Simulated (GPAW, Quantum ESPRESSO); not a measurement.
# AlWO4 (Cmmm): the O K absorption edge, part 2 of 5

Do two independent programs agree on the O K edge of AlWO4 (Cmmm)? The same cell and functional are run with XSpectra and with GPAW.

Quantum ESPRESSO 7.5 and GPAW 26.7.0; core-hole supercells, plane-wave PAW LDA.

So far. Step 2 (The field without a hole (Quantum ESPRESSO)): The mesh shows no gap, so the system is treated as a metal and the core electron is put at the Fermi level (neutral cell). Step 3 (Spectrum without a core hole, O atom 3 (Quantum …): Main maxima below 24 eV (height): 0.8 eV (1.16), 5.0 eV (1.57), 9.9 eV (1.46), 12.2 eV (2.74), 19.4 eV (0.63) and 22.7 eV (0.60).

## (6) The atom with a core hole (Quantum ESPRESSO)

Level of this step: all-electron atom with a core hole and its PAW potential, LDA, scalar-relativistic (Quantum ESPRESSO).

The final state has one core electron fewer, so a PAW data set is made for an atom with that hole.

O.lda-n-kjpaw-1sch.ld1.in

```
&input
   title='O', zed=8., rel=1, iswitch=3, dft='PZ',
   config='1s1 2s2 2p5'
/
&inputp
   file_pseudopw='O.lda-n-kjpaw-1sch.UPF', author='',
   lpaw=.true.,
   pseudotype=3,
   lloc=-1,
   rcloc=1.1,
   which_augfun='PSQ',
   rmatch_augfun_nc=.true.,
   nlcc=.true.,
   new_core_ps=.true.,
   rcore=0.7,
   tm=.true.,
   zval=7,
   lgipaw_reconstruction=.true., use_paw_as_gipaw=.true.
/
4
2S  1  0  2.00  0.00  1.00  1.30  0.0
2S  1  0  0.00  1.00  1.00  1.30  0.0
2P  2  1  5.00  0.00  0.90  1.35  0.0
2P  2  1  0.00  0.05  0.90  1.35  0.0
```

Run with:

```
> ld1.x < O.lda-n-kjpaw-1sch.ld1.in > O.lda-n-kjpaw-1sch.ld1.out
```

The log of the run:

```text
     [... banner and references ...]
PAW data will be used for GIPAW calculation
     --------------------------- All-electron run ----------------------------

     O
     scalar relativistic calculation

     atomic number is  8.00
     dft =PZ   lsd =0 sic =0 latt =0  beta=0.20 tr2=1.0E-14
     Exchange-correlation= PZ
                           (   1   1   0   0   0   0   0)
     mesh =1095 r(mesh) =  99.04343 a.u. xmin = -7.00 dx = 0.01250
     1 Ry =  13.60569312 eV, c = 137.03599908

     n l     nl                  e(Ry)          e(Ha)          e(eV)
     1 0     1S 1( 1.00)       -41.9355       -20.9678      -570.5619
     2 0     2S 1( 2.00)        -1.9275        -0.9637       -26.2246
     2 1     2P 1( 5.00)        -0.8665        -0.4332       -11.7888

     final scf error:  4.0E-15 reached in  24 iterations

     Etot =    -110.050736 Ry,     -55.025368 Ha,   -1497.316544 eV

     Ekin =     109.503055 Ry,      54.751527 Ha,    1489.864957 eV
     Encl =    -270.735536 Ry,    -135.367768 Ha,   -3683.544616 eV
     Eh   =      63.959833 Ry,      31.979916 Ha,     870.217855 eV
     Exc  =     -12.778088 Ry,      -6.389044 Ha,    -173.854739 eV

     normalization and overlap integrals

     s(1S/1S) =  1.000000  <r> =   0.1934  <r2> =    0.0503  r(max) =   0.1266
     s(1S/2S) = -0.000240
     s(2S/2S) =  1.000000  <r> =   1.0741  <r2> =    1.4086  r(max) =   0.8151
     s(2P/2P) =  1.000000  <r> =   1.0981  <r2> =    1.6070  r(max) =   0.7104

     ------------------------ End of All-electron run ------------------------

     --------------------- Generating PAW atomic setup --------------------

      Generating local potential from pseudized AE potential:
      Matching radius rcloc =   1.1000

[...]
(   1   1   0   0   0   0   0)
     mesh =1095 r(mesh) =  99.04343 a.u. xmin = -7.00 dx = 0.01250
     1 Ry =  13.60569312 eV, c = 137.03599908

     n l     nl                  e(Ry)          e(Ha)          e(eV)
[...]
final scf error:  4.0E-15 reached in  24 iterations

     Etot =    -110.050736 Ry,     -55.025368 Ha,   -1497.316544 eV

     Ekin =     109.503055 Ry,      54.751527 Ha,    1489.864957 eV
     Encl =    -270.735536 Ry,    -135.367768 Ha,   -3683.544616 eV
     Eh   =      63.959833 Ry,      31.979916 Ha,     870.217855 eV
     Exc  =     -12.778088 Ry,      -6.389044 Ha,    -173.854739 eV

     normalization and overlap integrals

     s(1S/1S) =  1.000000  <r> =   0.1934  <r2> =    0.0503  r(max) =   0.1266
     s(1S/2S) = -0.000240
     s(2S/2S) =  1.000000  <r> =   1.0741  <r2> =    1.4086  r(max) =   0.8151
     s(2P/2P) =  1.000000  <r> =   1.0981  <r2> =    1.6070  r(max) =   0.7104

     ------------------------ End of All-electron run ------------------------

     ---------------------- Testing the pseudopotential ----------------------

     O
     scalar relativistic calculation

     atomic number is  8.00   valence charge is  7.00
     dft = SLA  PZ   NOGX NOGC   lsd =0 sic =0 latt =0  beta=0.20 tr2=1.0E-14
     mesh =1095 r(mesh) =  99.04343 xmin = -7.00 dx = 0.01250

     n l     nl             e AE (Ry)        e PS (Ry)    De AE-PS (Ry)
     1 0     2S   1( 2.00)       -1.92747       -1.92748        0.00000
     2 1     2P   1( 5.00)       -0.86646       -0.86647        0.00001

     eps = 5.7E-18  iter =  4

     Etot =    -110.050736 Ry,     -55.025368 Ha,   -1497.316544 eV
     Etotps =   -50.907907 Ry,     -25.453954 Ha,    -692.637362 eV

     Ekin =      48.297585 Ry,      24.148792 Ha,     657.122117 eV
     Encl =    -128.150435 Ry,     -64.075217 Ha,   -1743.575486 eV
     Ehrt =      41.723026 Ry,      20.861513 Ha,     567.670689 eV
     Ecxc =     -12.778083 Ry,      -6.389042 Ha,    -173.854681 eV
     (Ecc =      -0.066544 Ry,      -0.033272 Ha,      -0.905381 eV)

     ---------------------- End of pseudopotential test ----------------------
```

Run time: 0.6 s. Hardware: 1 MPI rank of Arm Neoverse V1, shared host; peak memory 0.16 GiB.

Removing the core electron and adding it to the valence shell costs the free atom 530.6 eV.

## (7) Supercell with XCH, O atom 3 (Quantum ESPRESSO)

The holes are 5.4 Å apart. The excited electron is kept in the cell, where it fills the lowest empty states and screens the hole.

scf.in

```
&control
   calculation='scf', prefix='x', pseudo_dir='../pp', outdir='tmp', tprnfor=.true.
/
&system
   ibrav=0, nat=12, ntyp=4, nbnd=51
   ecutwfc=50, ecutrho=410
   occupations='smearing', smearing='mv', degauss=0.015
/
&electrons
   conv_thr=1.2e-07, electron_maxstep=120
   mixing_beta=0.5
/
ATOMIC_SPECIES
W 1.0 W.lda-spn-kjpaw.UPF
Al 1.0 Al.lda-nl-kjpaw.UPF
O0 1.0 O.lda-n-kjpaw-1sch.UPF
O 1.0 O.lda-n-kjpaw.UPF
CELL_PARAMETERS angstrom
  3.17173431 -3.32172528 2.82216346
  3.17173431 3.32172528 2.82216346
  -3.17173431 3.32172528 2.82216346
ATOMIC_POSITIONS crystal
W    0.25000000 0.00000000 0.25000000
W    0.75000000 0.00000000 0.75000000
Al   0.00000000 0.50000000 0.50000000
Al   0.50000000 0.50000000 0.00000000
O0   0.71529261 0.78470739 0.50000000
O    0.21529261 0.78470739 0.00000000
O    0.28470739 0.21529261 0.50000000
O    0.78470739 0.21529261 0.00000000
O    0.25000000 0.69829635 0.55170365
O    0.75000000 0.69829635 0.05170365
O    0.25000000 0.30170365 0.94829635
O    0.75000000 0.30170365 0.44829635
K_POINTS automatic
6 6 6 0 0 0
```

Run with:

```
> OMP_NUM_THREADS=1 mpirun --oversubscribe --bind-to none -np 4 pw.x -nk 4 -in scf.in > scf.out
```

The log of the run:

```text
     [... banner and references ...]
[banner, memory and clock lines left out]
using ibrav=0 with symmetry is DISCOURAGED, use correct ibrav instead

     G-vector sticks info

     bravais-lattice index     =            0
     lattice parameter (alat)  =      10.1867  a.u.
     unit-cell volume          =     802.6002 (a.u.)^3
     number of atoms/cell      =           12
     number of atomic types    =            4
     number of electrons       =        83.00
     number of Kohn-Sham states=           51
     kinetic-energy cutoff     =      50.0000  Ry
     charge density cutoff     =     410.0000  Ry
     scf convergence threshold =      1.2E-07
     mixing beta               =       0.5000
     number of iterations used =            8  plain     mixing
     Exchange-correlation= SLA  PZ   NOGX NOGC
                           (   1   1   0   0   0   0   0)

     celldm(1)=  10.186722  celldm(2)=   0.000000  celldm(3)=   0.000000
     celldm(4)=   0.000000  celldm(5)=   0.000000  celldm(6)=   0.000000

     crystal axes: (cart. coord. in units of alat)
               a(1) = (   0.588384  -0.616209   0.523536 )
               a(2) = (   0.588384   0.616209   0.523536 )
               a(3) = (  -0.588384   0.616209   0.523536 )

     reciprocal axes: (cart. coord. in units 2 pi/alat)
               b(1) = ( -0.000000 -0.811413  0.955044 )
               b(2) = (  0.849784  0.811413  0.000000 )
               b(3) = ( -0.849784  0.000000  0.955044 )

     ../pp/W.lda-spn-kjpaw.UPF
     Pseudo is Projector augmented-wave + core cor, Zval = 14.0
     Shape of augmentation charge: PSQ
     Using radial grid of 1273 points,  6 beta functions with:
[...]
Davidson diagonalization with overlap
     ethr =  1.61E-09,  avg # of iterations =  2.2

     End of self-consistent calculation

          k = 0.0000 0.0000 0.0000 (  4811 PWs)   bands (ev):

   -63.9962 -63.9527 -28.6095 -28.4691 -28.3975 -28.2064 -28.0841 -27.7684
   -12.4398  -9.0300  -7.8460  -7.4872  -7.2331  -7.0028  -6.6542  -6.6107
     0.3974   1.3766   1.8901   2.5064   3.2737   3.5092   3.5640   4.4934
     5.0092   5.1438   5.3057   5.4103   6.9014   7.0979   7.2776   7.2832
     7.6302   7.9499   8.0515   8.5894   8.7886   8.9791   9.0642   9.7053
    10.1217  11.8600  12.5532  13.4660  13.5330  14.7697  15.3675  16.5175
    17.0872  17.7088  18.2047

     [... bands of 45 further k-points ...]

     the Fermi energy is    12.1722 ev

!    total energy              =   -1895.66345579 Ry
     total all-electron energy =    -66660.693201 Ry
     estimated scf accuracy    <       0.00000009 Ry
     smearing contrib. (-TS)   =      -0.00125110 Ry
     internal energy E=F+TS    =   -1895.66220469 Ry

     The total energy is F=E-TS. E is the sum of the following terms:
     one-electron contribution =    -160.98137566 Ry
     hartree contribution      =     134.40959423 Ry
     xc contribution           =    -146.24062810 Ry
     ewald contribution        =    -418.02419062 Ry
     one-center paw contrib.   =   -1304.82560453 Ry

     convergence has been achieved in  13 iterations

     Forces acting on atoms (cartesian axes, Ry/au):

     atom    1 type  1   force =     0.00000000    0.10618134   -0.04820148
     atom    2 type  1   force =    -0.00000000    0.10618134    0.04820148
     atom    3 type  2   force =     0.00000000   -0.08448090   -0.00000000
[...]
atom   11 type  4   force =    -0.00042652    0.00260637   -0.00364246
     atom   12 type  4   force =    -0.00042652    0.00260637    0.00364246

     Total force =     0.225563     Total SCF correction =     0.000631

     XML data file, charge density, pseudopotentials, collected wavefunctions
```

Run time: 1.7 min. Hardware: 4 MPI ranks; peak memory 0.26 GiB; 6.7 min of CPU time.

Energy with the hole: -906964.935 eV, cores included.

[end of part 2 of 5]

[Banner, clock and machine lines of the logs are left out without a mark of their own.]

[Logs are printed without paths, hosts, clocks, repeated set-up lines and the standing remarks that a program may print on its own settings, such as how far it seeks lower states.]

[Hosts, paths, dates, database ids (printed as entryN), source tags and the programs' standing remarks are cut or masked in the printed files.]

[Lists of maxima count a maximum above −3 eV only where it reaches 4 % of the highest in the window and stands out from its surroundings by 2 % of it (1.5 % where it reaches 55 %); shoulders and weaker maxima are passed over, and of the rest the first, up to two pre-edge ones and the few strongest are named.]
